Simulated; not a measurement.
# Grüneisen parameters and expansion of EuS (Fm-3m), part 4 of 5

Wanted: mode Grüneisen parameters of EuS and a free-energy fit over volumes.

DFT PBEsol, scalar-relativistic, plane waves, PAW.

So far, highest frequency (cm⁻¹): step 6 (lattice dynamics at this volume, V/V0 1) 255.

The database entry behind the starting cell differs from later determinations by our own check (0.1 to 0.3 % short, probably kX units), so it need not match the best structure at ambient conditions.

### 10. Phonons, V/V0 0.985

Phonons at this volume give one point of F(V, T); meshes stay fixed along the series.

File input.yaml:

```yaml
crystal:
  lattice:
    - [0.0, 2.8480028536, 2.8480028536]
    - [2.8480028536, 0.0, 2.8480028536]
    - [2.8480028536, 2.8480028536, 0.0]
  atoms:
    - { symbol: Eu, position: [0.0, 0.0, 0.0], spin: 7.3 }
    - { symbol: S, position: [0.5, 0.5, 0.5] }
kpoints:
  mp_grid: { grid: [12, 12, 12] }
hamiltonian:
  xc: pbesol
scf:
  occupations: { method: gaussian, width: 0.15 }
  lower_state_search: "off"
output:
  eigenvalues: true
  populations: true
magnetization:
  spin_polarized: true
phonons:
  method: dfpt
  qmesh: [4, 4, 4]
  temperatures: { t_max: 1000, t_step: 50 }
  qpath:
    path:
      - [[0.0, 0.0, 0.0], [0.5, 0.0, 0.5], [0.625, 0.25, 0.625]]
      - [[0.375, 0.375, 0.75], [0.0, 0.0, 0.0], [0.5, 0.5, 0.5], [0.5, 0.25, 0.75], [0.5, 0.0, 0.5]]
    npoints: 10
```

Launch:

```bash
$ dft run input.yaml --threads 8 --pin off --max-ram 16384MiB --backend cpu --events-out ev --progress --plain --runs-dir out
```

Numbers of over 12 decimals in the logs are rounded to 6 here.

The program printed:

```text
[...]
Crystal: 2 atoms, lattice volume = 46.201 Å³
Basis set: ecut = 420 eV, 893 PW (Γ), exchange–correlation on 54×54×54 points (8 copies of the dense FFT grid, shifted against one another)
Bands: 20, of which v1, the nominal top of the filled ones, is band 12 counted from 1 (11 counted from 0)
Symmetry: 48 space group operations
k-points: 72 of 1728
[...]
ASR residual per site (eV/Å²): 2.92e-5 1.97e-5
  Γ frequencies (cm⁻¹): 0.00 0.00 0.00 229.29 229.29 229.29
--- Phonons (arbitrary-q DFPT): 8 irreducible q on the 4×4×4 mesh ---
[...]
interpolated dispersion: 62 rows × 6 modes
[...]
--- Löwdin populations: 2 sites ---
  site symbol       q [e]    m [muB]
     0     Eu     16.9092     6.9880
     1      S      6.0548    -0.1028
  spilling = 0.001566 (of n_electrons = 23.000000)
[key lines of the parts left out:]
SCF converged after 18 iterations
Magnetization: 6.9008 μB (14.9504 up, 8.0496 down)
Free energy (F): -9553.844716 eV
Fermi energy:    11.841980 eV
```

Elapsed: 6.2 min, on 8 threads of Arm Neoverse V1, shared host; peak memory 6.4 GiB; 47 min of CPU time.

No mode is imaginary beyond numerical noise at the solved wavevectors. The highest zone-centre mode (no LO–TO term) moved by +3.2 % for a volume change of -1.5 %.

### 11. A cell at another volume, V/V0 1.03

Symmetry fixes every atom, so a single point at the scaled cell gives the energy and pressure of this member.

The cell differs from the one that the last finished run ended in (a 4.028 → 4.088 Å, b 4.028 → 4.088 Å, c 4.028 → 4.088 Å).

input.yaml, the sections that differ from step 10:

```yaml
crystal:
  lattice:
    - [0.0, 2.8907292585, 2.8907292585]
    - [2.8907292585, 0.0, 2.8907292585]
    - [2.8907292585, 2.8907292585, 0.0]
  atoms:
    - { symbol: Eu, position: [0.0, 0.0, 0.0], spin: 7.32 }
    - { symbol: S, position: [0.5, 0.5, 0.5] }
output:
  forces: true
  stress: true
  eigenvalues: true
  populations: true
  write_density: true
  write_potential: true
  elf: true
  volumetric_format: npy
# kpoints, hamiltonian, scf, magnetization: as in step 10
# phonons: removed
```

The program printed:

```text
[...]
Crystal: 2 atoms, lattice volume = 48.312 Å³
Basis set: ecut = 420 eV, 941 PW (Γ), exchange–correlation on 60×60×60 points (8 copies of the dense FFT grid, shifted against one another)
Bands: 20, of which v1, the nominal top of the filled ones, is band 12 counted from 1 (11 counted from 0)
Symmetry: 48 space group operations
[...]
k-point 2 ↑: bands = [... 8 lower, 10.7598, 10.9136, 10.9136, 10.9756, 11.0761, 11.1170, 11.1170, 12.5365, ... 4 higher]
  k-point 71 ↓: bands = [... 8 lower, 13.4512, 13.4512, 15.4110, 15.4188, 15.4188, 15.4278, 15.5975, 15.9087, ... 4 higher]
--- Löwdin populations: 2 sites ---
  site symbol       q [e]    m [muB]
     0     Eu     16.8514     7.0118
     1      S      6.1126    -0.1004
  spilling = 0.001561 (of n_electrons = 23.000000)
[key lines of the parts left out:]
SCF converged after 19 iterations
Magnetization: 6.9266 μB (14.9633 up, 8.0367 down)
Free energy (F): -9553.839288 eV
Fermi energy:    11.261483 eV
P = ⅓ Tr σ = -1.6593 GPa (-16.593 kbar)
```

Elapsed: 3 s, on 8 threads; peak memory 0.47 GiB.

The cell carries a net spin moment of 6.93 μB and an absolute one of 7.06 μB.

### 12. Phonons, V/V0 1.03

Phonons at this volume give one point of F(V, T); meshes stay fixed along the series.

input.yaml, the sections that differ from step 11:

```yaml
crystal:
  lattice:
    - [0.0, 2.8907292585, 2.8907292585]
    - [2.8907292585, 0.0, 2.8907292585]
    - [2.8907292585, 2.8907292585, 0.0]
  atoms:
    - { symbol: Eu, position: [0.0, 0.0, 0.0], spin: 7.34 }
    - { symbol: S, position: [0.5, 0.5, 0.5] }
output:
  eigenvalues: true
  populations: true
phonons:
  method: dfpt
  qmesh: [4, 4, 4]
  temperatures: { t_max: 1000, t_step: 50 }
  qpath:
    path:
      - [[0.0, 0.0, 0.0], [0.5, 0.0, 0.5], [0.625, 0.25, 0.625]]
      - [[0.375, 0.375, 0.75], [0.0, 0.0, 0.0], [0.5, 0.5, 0.5], [0.5, 0.25, 0.75], [0.5, 0.0, 0.5]]
    npoints: 10
# kpoints, hamiltonian, scf, magnetization: as in step 11
```

The program printed:

```text
[...]
Crystal: 2 atoms, lattice volume = 48.312 Å³
Basis set: ecut = 420 eV, 941 PW (Γ), exchange–correlation on 60×60×60 points (8 copies of the dense FFT grid, shifted against one another)
Bands: 20, of which v1, the nominal top of the filled ones, is band 12 counted from 1 (11 counted from 0)
Symmetry: 48 space group operations
k-points: 72 of 1728
[...]
ASR residual per site (eV/Å²): 4.67e-5 7.00e-6
  Γ frequencies (cm⁻¹): 0.00 0.00 0.00 208.30 208.30 208.30
--- Phonons (arbitrary-q DFPT): 8 irreducible q on the 4×4×4 mesh ---
[...]
interpolated dispersion: 62 rows × 6 modes
[...]
--- Löwdin populations: 2 sites ---
  site symbol       q [e]    m [muB]
     0     Eu     16.8514     7.0118
     1      S      6.1126    -0.1004
  spilling = 0.001561 (of n_electrons = 23.000000)
[key lines of the parts left out:]
SCF converged after 20 iterations
Magnetization: 6.9266 μB (14.9633 up, 8.0367 down)
Free energy (F): -9553.839288 eV
Fermi energy:    11.261482 eV
```

The job ended after 6.2 min (8 threads; peak memory 6.7 GiB).

No LO-TO term. Phonon branches along the path, in cm⁻¹:

```csv
point,branch 1,branch 2,branch 3,branch 4,branch 5,branch 6
Γ,0,0,0,208,208,208
halfway,55,55,99,210,210,232
X,78,78,104,212,212,229
halfway,82,86,102,213,217,227
U,88,98,103,214,224,228
jump to K,88,98,103,214,224,228
halfway,61,78,101,212,213,234
Γ,0,0,0,208,208,208
halfway,65,65,86,211,211,232
L,90,90,131,215,215,246
halfway,91,92,119,216,218,238
W,92,92,106,220,220,227
halfway,82,94,101,215,220,226
X,78,78,104,212,212,229
```

The phonon branches as a text plot (rows in cm⁻¹):

```
    240 |                   ****             **********
    230 |    ***************    **         **          ***** ****
    220 |  **          *********  ***     *        ************
    210 |*******************   **********************         ***
    199 |
    189 |
    179 |
    169 |
    159 |
    148 |
    138 |
    128 |                                       *****
    118 |                   ***                *     ***
    107 |       ********  **   *              *         ****   **
     97 |      *        ****    *            *         ********
     87 |    **        ********* *          *  **********  ****
     77 |         ******     ** *            **               ***
     66 |   *   **             * ***       **
     56 |      *                * **      **
     46 |  * **                  *  *     *
     36 |   *                     ***    *
     26 | **                        **   *
     15 | *                          *  *
      5 |*                            **
         Γ           X  U|K            Γ         L        W     X
```

No mode is imaginary beyond numerical noise at the solved wavevectors. The highest zone-centre mode (no LO–TO term) moved by -6.3 % for a volume change of +3.0 %.

### 13. Single point at a scaled cell, V/V0 0.97

Symmetry fixes every atom, so a single point at the scaled cell gives the energy and pressure of this member.

The cell differs from the one that the last finished run ended in (a 4.088 → 4.007 Å, b 4.088 → 4.007 Å, c 4.088 → 4.007 Å).

input.yaml, the sections that differ from step 12:

```yaml
crystal:
  lattice:
    - [0.0, 2.833471974, 2.833471974]
    - [2.833471974, 0.0, 2.833471974]
    - [2.833471974, 2.833471974, 0.0]
  atoms:
    - { symbol: Eu, position: [0.0, 0.0, 0.0], spin: 7.32 }
    - { symbol: S, position: [0.5, 0.5, 0.5] }
output:
  forces: true
  stress: true
  eigenvalues: true
  populations: true
# kpoints, hamiltonian, scf, magnetization: as in step 12
# phonons: removed
```

The program printed:

```text
[...]
Crystal: 2 atoms, lattice volume = 45.497 Å³
Basis set: ecut = 420 eV, 893 PW (Γ), exchange–correlation on 54×54×54 points (8 copies of the dense FFT grid, shifted against one another)
Bands: 20, of which v1, the nominal top of the filled ones, is band 12 counted from 1 (11 counted from 0)
Symmetry: 48 space group operations
[...]
k-point 2 ↑: bands = [... 8 lower, 11.5100, 11.6859, 11.6859, 11.7584, 11.8692, 11.9131, 11.9131, 13.3767, ... 4 higher]
  k-point 71 ↓: bands = [... 8 lower, 14.2231, 14.2231, 16.1735, 16.1736, 16.1736, 16.2386, 16.3706, 16.7352, ... 4 higher]
--- Löwdin populations: 2 sites ---
  site symbol       q [e]    m [muB]
     0     Eu     16.9294     6.9813
     1      S      6.0345    -0.1037
  spilling = 0.001571 (of n_electrons = 23.000000)
[key lines of the parts left out:]
SCF converged after 15 iterations
Magnetization: 6.8934 μB (14.9467 up, 8.0533 down)
Free energy (F): -9553.838314 eV
Fermi energy:    12.049612 eV
P = ⅓ Tr σ = 1.9813 GPa (19.813 kbar)
```

It took 2.6 s on 8 threads; peak memory 0.45 GiB.

The cell carries a net spin moment of 6.89 μB and an absolute one of 7.02 μB.

### 14. Phonons, V/V0 0.97

The same q-mesh and k-mesh are kept at every volume, so that much of their error can cancel in the differences.

input.yaml, the sections that differ from step 13:

```yaml
crystal:
  lattice:
    - [0.0, 2.833471974, 2.833471974]
    - [2.833471974, 0.0, 2.833471974]
    - [2.833471974, 2.833471974, 0.0]
  atoms:
    - { symbol: Eu, position: [0.0, 0.0, 0.0], spin: 7.29 }
    - { symbol: S, position: [0.5, 0.5, 0.5] }
output:
  eigenvalues: true
  populations: true
phonons:
  method: dfpt
  qmesh: [4, 4, 4]
  temperatures: { t_max: 1000, t_step: 50 }
  qpath:
    path:
      - [[0.0, 0.0, 0.0], [0.5, 0.0, 0.5], [0.625, 0.25, 0.625]]
      - [[0.375, 0.375, 0.75], [0.0, 0.0, 0.0], [0.5, 0.5, 0.5], [0.5, 0.25, 0.75], [0.5, 0.0, 0.5]]
    npoints: 10
# kpoints, hamiltonian, scf, magnetization: as in step 13
```

The program printed:

```text
[...]
Crystal: 2 atoms, lattice volume = 45.497 Å³
Basis set: ecut = 420 eV, 893 PW (Γ), exchange–correlation on 54×54×54 points (8 copies of the dense FFT grid, shifted against one another)
Bands: 20, of which v1, the nominal top of the filled ones, is band 12 counted from 1 (11 counted from 0)
Symmetry: 48 space group operations
k-points: 72 of 1728
[...]
ASR residual per site (eV/Å²): 4.84e-5 7.69e-6
  Γ frequencies (cm⁻¹): 0.00 0.00 0.00 236.46 236.46 236.46
--- Phonons (arbitrary-q DFPT): 8 irreducible q on the 4×4×4 mesh ---
[...]
interpolated dispersion: 62 rows × 6 modes
[...]
--- Löwdin populations: 2 sites ---
  site symbol       q [e]    m [muB]
     0     Eu     16.9294     6.9813
     1      S      6.0345    -0.1037
  spilling = 0.001571 (of n_electrons = 23.000000)
[key lines of the parts left out:]
SCF converged after 18 iterations
Magnetization: 6.8934 μB (14.9467 up, 8.0533 down)
Free energy (F): -9553.838314 eV
Fermi energy:    12.049620 eV
```

Elapsed: 5.9 min, on 8 threads; peak memory 6.4 GiB; 45 min of CPU time.

No LO-TO term. Phonon branches along the path, in cm⁻¹:

```csv
point,branch 1,branch 2,branch 3,branch 4,branch 5,branch 6
Γ,0,0,0,236,236,236
halfway,56,56,112,237,237,252
X,82,82,110,239,239,252
halfway,87,91,108,238,243,251
U,97,102,111,238,248,251
jump to K,97,102,111,238,248,251
halfway,61,90,111,238,238,255
Γ,0,0,0,236,236,236
halfway,72,72,92,236,236,253
L,101,101,142,238,238,265
halfway,100,101,128,239,242,259
W,96,96,118,245,245,250
halfway,86,102,106,240,244,250
X,82,82,110,239,239,252
```

The phonon branches as a text plot (rows in cm⁻¹):

```
    260 |                  ******            ************
    249 |   *****************    ***       **           *********
    238 |************************************************   *****
    227 |
    216 |
    205 |
    194 |
    182 |
    171 |
    160 |
    149 |
    138 |                                       *****
    127 |                  *****               *     ***
    116 |      ******     *     *             *         *****
    105 |            **********              *  ********    *****
     94 |    **        ******  ***          * **       ****** *
     83 |   *       ****     **  *           *               ****
     72 |        ***           *  **       **
     61 |  *   **               * **      **
     50 |    **                  *  *     *
     39 |   *                     ***    *
     28 | **                        **   *
     17 | *                          *  *
      6 |*                            **
         Γ           X  U|K            Γ         L        W     X
```

No mode is imaginary beyond numerical noise at the solved wavevectors. The highest zone-centre mode (no LO–TO term) moved by +6.4 % for a volume change of -3.0 %.

### 15. A cell at another volume, V/V0 1.05

Symmetry fixes every atom, so a single point at the scaled cell gives the energy and pressure of this member.

The cell differs from the one that the last finished run ended in (a 4.007 → 4.114 Å, b 4.007 → 4.114 Å, c 4.007 → 4.114 Å).

input.yaml, the sections that differ from step 14:

```yaml
crystal:
  lattice:
    - [0.0, 2.9093196682, 2.9093196682]
    - [2.9093196682, 0.0, 2.9093196682]
    - [2.9093196682, 2.9093196682, 0.0]
  atoms:
    - { symbol: Eu, position: [0.0, 0.0, 0.0], spin: 7.32 }
    - { symbol: S, position: [0.5, 0.5, 0.5] }
output:
  forces: true
  stress: true
  eigenvalues: true
  populations: true
# kpoints, hamiltonian, scf, magnetization: as in step 14
# phonons: removed
```

The program printed:

```text
[...]
Crystal: 2 atoms, lattice volume = 49.250 Å³
Basis set: ecut = 420 eV, 941 PW (Γ), exchange–correlation on 60×60×60 points (8 copies of the dense FFT grid, shifted against one another)
Bands: 20, of which v1, the nominal top of the filled ones, is band 12 counted from 1 (11 counted from 0)
Symmetry: 48 space group operations
[...]
k-point 2 ↑: bands = [... 8 lower, 10.5286, 10.6762, 10.6762, 10.7352, 10.8322, 10.8723, 10.8723, 12.2751, ... 4 higher]
  k-point 71 ↓: bands = [... 8 lower, 13.2120, 13.2120, 15.1727, 15.1757, 15.1869, 15.1869, 15.3603, 15.6559, ... 4 higher]
--- Löwdin populations: 2 sites ---
  site symbol       q [e]    m [muB]
     0     Eu     16.8272     7.0227
     1      S      6.1369    -0.0995
  spilling = 0.001564 (of n_electrons = 23.000000)
[key lines of the parts left out:]
SCF converged after 14 iterations
Magnetization: 6.9382 μB (14.9691 up, 8.0309 down)
Free energy (F): -9553.826722 eV
Fermi energy:    11.020634 eV
P = ⅓ Tr σ = -2.6222 GPa (-26.222 kbar)
```

It took 2.2 s on 8 threads; peak memory 0.47 GiB.

The cell carries a net spin moment of 6.94 μB and an absolute one of 7.07 μB.

### 16. Phonons, V/V0 1.05

The same q-mesh and k-mesh are kept at every volume, so that much of their error can cancel in the differences.

input.yaml, the sections that differ from step 15:

```yaml
crystal:
  lattice:
    - [0.0, 2.9093196682, 2.9093196682]
    - [2.9093196682, 0.0, 2.9093196682]
    - [2.9093196682, 2.9093196682, 0.0]
  atoms:
    - { symbol: Eu, position: [0.0, 0.0, 0.0], spin: 7.36 }
    - { symbol: S, position: [0.5, 0.5, 0.5] }
output:
  eigenvalues: true
  populations: true
phonons:
  method: dfpt
  qmesh: [4, 4, 4]
  temperatures: { t_max: 1000, t_step: 50 }
  qpath:
    path:
      - [[0.0, 0.0, 0.0], [0.5, 0.0, 0.5], [0.625, 0.25, 0.625]]
      - [[0.375, 0.375, 0.75], [0.0, 0.0, 0.0], [0.5, 0.5, 0.5], [0.5, 0.25, 0.75], [0.5, 0.0, 0.5]]
    npoints: 10
# kpoints, hamiltonian, scf, magnetization: as in step 15
```

The program printed:

```text
[...]
Crystal: 2 atoms, lattice volume = 49.250 Å³
Basis set: ecut = 420 eV, 941 PW (Γ), exchange–correlation on 60×60×60 points (8 copies of the dense FFT grid, shifted against one another)
Bands: 20, of which v1, the nominal top of the filled ones, is band 12 counted from 1 (11 counted from 0)
Symmetry: 48 space group operations
k-points: 72 of 1728
[...]
ASR residual per site (eV/Å²): 3.60e-5 1.90e-6
  Γ frequencies (cm⁻¹): 0.00 0.00 0.00 199.30 199.30 199.30
--- Phonons (arbitrary-q DFPT): 8 irreducible q on the 4×4×4 mesh ---
[...]
interpolated dispersion: 62 rows × 6 modes
[...]
--- Löwdin populations: 2 sites ---
  site symbol       q [e]    m [muB]
     0     Eu     16.8272     7.0228
     1      S      6.1369    -0.0996
  spilling = 0.001564 (of n_electrons = 23.000000)
[key lines of the parts left out:]
SCF converged after 19 iterations
Magnetization: 6.9383 μB (14.9692 up, 8.0308 down)
Free energy (F): -9553.826722 eV
Fermi energy:    11.020634 eV
```

The job ended after 6.2 min (8 threads; peak memory 6.8 GiB).

No mode is imaginary beyond numerical noise at the solved wavevectors. The highest zone-centre mode (no LO–TO term) moved by -10.3 % for a volume change of +5.0 %.

(Continued in part 5 of 5.)

[Logs are printed without paths, hosts, clocks, repeated set-up lines and the standing remarks that a program may print on its own settings, such as how far it seeks lower states.]

[Hosts, paths, dates, database ids (printed as entryN), source tags and the programs' standing remarks are cut or masked in the printed files.]

[A step with changed settings may run another functional than the one named; its input shows which.]

[Of the runs on displaced cells, only some may be shown.]
